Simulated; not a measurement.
Computed results, one entry a study.

```
λ, α²F and ρ(T) of B2Ru (Pmmn)
1.0
     2.83175    0.00000    0.00000
     0.00000    4.59685    0.00000
     0.00000    0.00000    4.00045
B Ru
4 2
Direct
  0.00000 0.80433 0.36274
  0.00000 0.19567 0.36274
  0.50000 0.30433 0.63726
  0.50000 0.69567 0.63726
  0.00000 0.00000 0.84860
  0.50000 0.50000 0.15140
# method: DFT LDA, scalar-relativistic, plane waves, PAW; PAW set soft_1
# program: unnamed code
# settings of one run: cutoff 420 eV, 8×6×6 k-mesh, Methfessel-Paxton occupations, smearing width 0.2 eV, 20×12×12 scattering mesh, 2×2×2 q-mesh, PAW set soft 1
# cost: 7 runs, 7.8 min in all on 8 threads of Arm Neoverse V2, shared host (the runs of this entry)
# notes: The program’s warnings: phonon interpolation lacks quadrupole term. The resistivity is not converged: the component that moves most changes by 34 % between the two finest meshes at 300 K. In the run quoted no mode is imaginary at the wavevectors of the 2×2×2 mesh; wavevectors off that mesh are interpolated. Only scattering by harmonic phonons counts; impurities, grain boundaries and thermal expansion are left out.
# run: LDA, q 2×2×2, k 8×6×6, scattering 20×12×12 (scattering mesh 20×12×12)
# coupling constant λ: 0.352
# log mean phonon energy ħω_log: 33 meV
# states at the Fermi level: 0.603 states/eV/spin/cell
# resistivity at 300 K: 25.8, 22.4, 27.9 μΩ cm (xx, yy, zz)
# Drude plasma energy: 3.33, 4.08, 3.58 eV (xx, yy, zz)
# resistivity times mean free path: 23.4, 14.5, 19.4 × 10⁻¹⁶ Ω m² (xx, yy, zz)
# Hall coefficient at 300 K: 24, 40, 79 (field along x, y, z) × 10⁻¹¹ m³/C
# change between its two finest scattering meshes: λ 23 %, resistivity at 300 K 34 %
# time of that run: 3.9 min
```

[Logs are printed without paths, hosts, clocks, repeated set-up lines and the standing remarks that a program may print on its own settings, such as how far it seeks lower states.]

[Hosts, paths, dates, database ids (printed as entryN), source tags and the programs' standing remarks are cut or masked in the printed files.]
